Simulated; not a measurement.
# BaTiO3 (P4mm): free strain along a against strain, fitted and tested on a withheld row

The database entry behind the starting cell differs from later determinations by our own check (c/a about 0.6 % short), so it need not match the best structure at ambient conditions.

System: BaTiO3 (P4mm), 3 O, 1 Ti and 1 Ba in the cell. From the study “BaTiO3 (P4mm) under uniaxial strain along c”.

Method: DFT LDA, scalar-relativistic, plane waves, PAW; PAW set soft_1. Settings shared by all rows: cutoff 420 eV. Spin-orbit coupling is left out, which can matter for the heavy elements here. The PAW files were made for PBE; the program adapts parts of them to the functional of the run, but their partial waves stay those of PBE, an approximation that was not tested in this session. Only the zone centre was solved, so an instability at another wavevector cannot show here.

Stress is positive in compression; energies are extrapolated to zero smearing, and E0 is that at rest; imaginary frequencies occur in the series; the edges not held and the atoms are relaxed in each cell.

The table, with one value held back:

```
strain (%)  free strain along a (%)
        -4                    1.030
        -3                    0.745
        -2                        ?
        -1                    0.232
         0                    0.000
         1                   -0.221
         2                   -0.435
         3                   -0.642
         4                   -0.844
```

What free strain along a should the row at strain = -2 % hold? Fit a suitable law to the other rows.

**Law.** A free edge answers a strain in proportion at first, so a cubic holds the ratio and its change. In symbols, y = c0 + c1 x + c2 x² + c3 x³, both in %, with free strain along a in %.

**Fit.** Least squares on 8 rows gives c0 = -4.4957e-4, c1 = -0.22687, c2 = 0.0058222 and c3 = -4.6404e-4.

```
strain (%)  computed      fit  computed − fit
        -4     1.030   1.0299          0.0001
        -3     0.745   0.7451         -0.0001
        -1     0.232   0.2327         -0.0007
         0     0.000  -0.0004          0.0004
         1    -0.221  -0.2220          0.0010
         2    -0.435  -0.4346         -0.0004
         3    -0.642  -0.6412         -0.0008
         4    -0.844  -0.8445          0.0005
```

At zero strain the ratio is −c1 = 0.227, the Poisson ratio for this pair of directions.

**Prediction.** At strain = -2 % the law predicts 0.4803 %. The computed value is 0.475 %, 0.0053 below the prediction (1.1 % of it). The row lies between fitted rows, so this is an interpolation. The miss is 9.1 times the rms residual of the fit, 0.0006.

Measured cost of this study's runs, whether or not they are used above (LDA, BaTiO3, 5 atoms, cutoff 420 eV), all on 8 threads of Arm Neoverse N1, shared host:

| run | k-mesh | runs | wall time |
| --- | --- | --- | --- |
| cell relaxation | 6×6×6 | 1 | 20 s |
| cell relaxation | 8×8×8 | 10 | 11 to 36 s each |
| DFPT phonons | 8×8×8 | 9 | 2.5 to 2.7 min each |

[Logs are printed without paths, hosts, clocks, repeated set-up lines and the standing remarks that a program may print on its own settings, such as how far it seeks lower states.]

[Hosts, paths, dates, database ids (printed as entryN), source tags and the programs' standing remarks are cut or masked in the printed files.]
